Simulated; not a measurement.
The system is NaI, space group I4_1/amd.

It takes space group I4_1/amd (No. 141, tetragonal). Conventional cell: a = 4.243 Å, b = 4.243 Å, c = 13.370 Å, α = 90.00°, β = 90.00°, γ = 90.00°. Na has 4 I at 3.00 Å nearest. I has 4 Na at 3.00 Å nearest. Farther neighbours and most contacts between anions are not listed.

```xyz
4
Lattice="-2.1214 2.1214 6.6851 2.1214 -2.1214 6.6851 2.1214 2.1214 -6.6851" Properties=species:S:1:pos:R:3 pbc="T T T"
Na    2.1214    0.0000    3.3425
Na    0.0000    0.0000    6.6851
I     0.0000    2.1214    3.3425
I     0.0000    0.0000    0.0000
```

Method: DFT LDA, scalar-relativistic, plane waves, PAW. Settings: cutoff 420 eV, 10×10×10 k-mesh, Gaussian occupations, smearing width 0.01 eV, band mesh 14×14×14, V/V0 0.9. Semilocal functionals usually give gaps that are too small, and light masses that are too light along with them. Spin–orbit coupling is left out, which can shift and split bands of the heavier elements.

Q: What does the calculation give for the electronic bands?

The 52 valence electrons fill 26 bands exactly, which allows a gap. The path shows an indirect gap of 2.29 eV (valence top between Γ and X, conduction bottom at Γ). The least direct gap is 2.34 eV.

Electronic bands along the path, in eV, zero at the Fermi level of the run; v1 is the highest filled band, c1 the lowest empty one:

| point | v4 | v3 | v2 | v1 | c1 | c2 | c3 | c4 |
| --- | --- | --- | --- | --- | --- | --- | --- | --- |
| Γ | -2.45 | -2.33 | -2.33 | -1.19 | 1.15 | 3.04 | 3.51 | 4.22 |
| halfway | -3.48 | -3.36 | -3.04 | -1.24 | 3.37 | 3.67 | 4.10 | 5.13 |
| X | -3.89 | -3.89 | -2.17 | -2.17 | 1.98 | 1.98 | 4.41 | 4.41 |
| halfway | -3.88 | -3.88 | -2.17 | -2.17 | 2.03 | 2.03 | 4.12 | 4.12 |
| P | -3.88 | -3.88 | -2.18 | -2.18 | 2.08 | 2.08 | 3.91 | 3.91 |
| halfway | -3.41 | -3.28 | -2.59 | -1.83 | 2.88 | 3.00 | 3.48 | 5.50 |
| N | -3.11 | -2.43 | -2.00 | -1.95 | 2.86 | 3.49 | 3.92 | 5.65 |
| halfway | -3.28 | -2.47 | -2.14 | -1.39 | 2.41 | 3.71 | 3.91 | 5.28 |
| Γ | -2.45 | -2.33 | -2.33 | -1.19 | 1.15 | 3.04 | 3.51 | 4.22 |
| halfway | -2.67 | -2.08 | -2.08 | -1.94 | 1.75 | 2.64 | 3.93 | 4.26 |
| M | -2.77 | -2.77 | -1.94 | -1.94 | 2.34 | 2.34 | 4.31 | 4.31 |
| halfway | -2.84 | -2.66 | -2.39 | -1.92 | 2.78 | 2.81 | 4.72 | 4.89 |
| S | -3.18 | -2.47 | -1.97 | -1.96 | 2.45 | 3.69 | 4.26 | 5.13 |
| jump to S0 | -3.18 | -2.47 | -1.97 | -1.96 | 2.45 | 3.69 | 4.26 | 5.13 |
| halfway | -3.65 | -2.40 | -2.19 | -1.27 | 2.48 | 3.80 | 3.90 | 5.34 |
| Γ | -2.45 | -2.33 | -2.33 | -1.19 | 1.15 | 3.04 | 3.51 | 4.22 |
| jump to X | -3.89 | -3.89 | -2.17 | -2.17 | 1.98 | 1.98 | 4.41 | 4.41 |
| halfway | -3.88 | -3.88 | -2.17 | -2.17 | 2.00 | 2.00 | 4.38 | 4.38 |
| R | -3.84 | -3.84 | -2.17 | -2.17 | 2.06 | 2.06 | 4.31 | 4.31 |
| jump to G | -3.84 | -3.84 | -2.17 | -2.17 | 2.06 | 2.06 | 4.31 | 4.31 |
| halfway | -3.05 | -3.05 | -2.32 | -2.32 | 3.13 | 3.13 | 4.81 | 4.81 |
| M | -2.77 | -2.77 | -1.94 | -1.94 | 2.34 | 2.34 | 4.31 | 4.31 |

Measured cost of this study's runs, whether or not they are used above (LDA, NaI, 4 atoms, cutoff 420 eV), all on 4 threads of Arm Neoverse V2, shared host:

| run | k-mesh | dense mesh | runs | wall time |
| --- | --- | --- | --- | --- |
| SCF | 6×6×6 | – | 1 | 1.8 s |
| cell relaxation | 8×8×8 | – | 1 | 24 s |
| cell relaxation | 10×10×10 | – | 8 | 11 to 22 s each |
| SCF, dense-mesh levels and bands, from a saved state | 10×10×10 | 14×14×14 | 6 | 14 to 17 s each |
| SCF and states at listed k-points, from a saved state | 10×10×10 | – | 17 | 5 to 10 s each |

[Launcher and loader lines and one remark on files are left out of these logs.]

[Logs are printed without paths, hosts, clocks, repeated set-up lines and the standing remarks that a program may print on its own settings, such as how far it seeks lower states.]

[Hosts, paths, dates, database ids (printed as entryN), source tags and the programs' standing remarks are cut or masked in the printed files.]
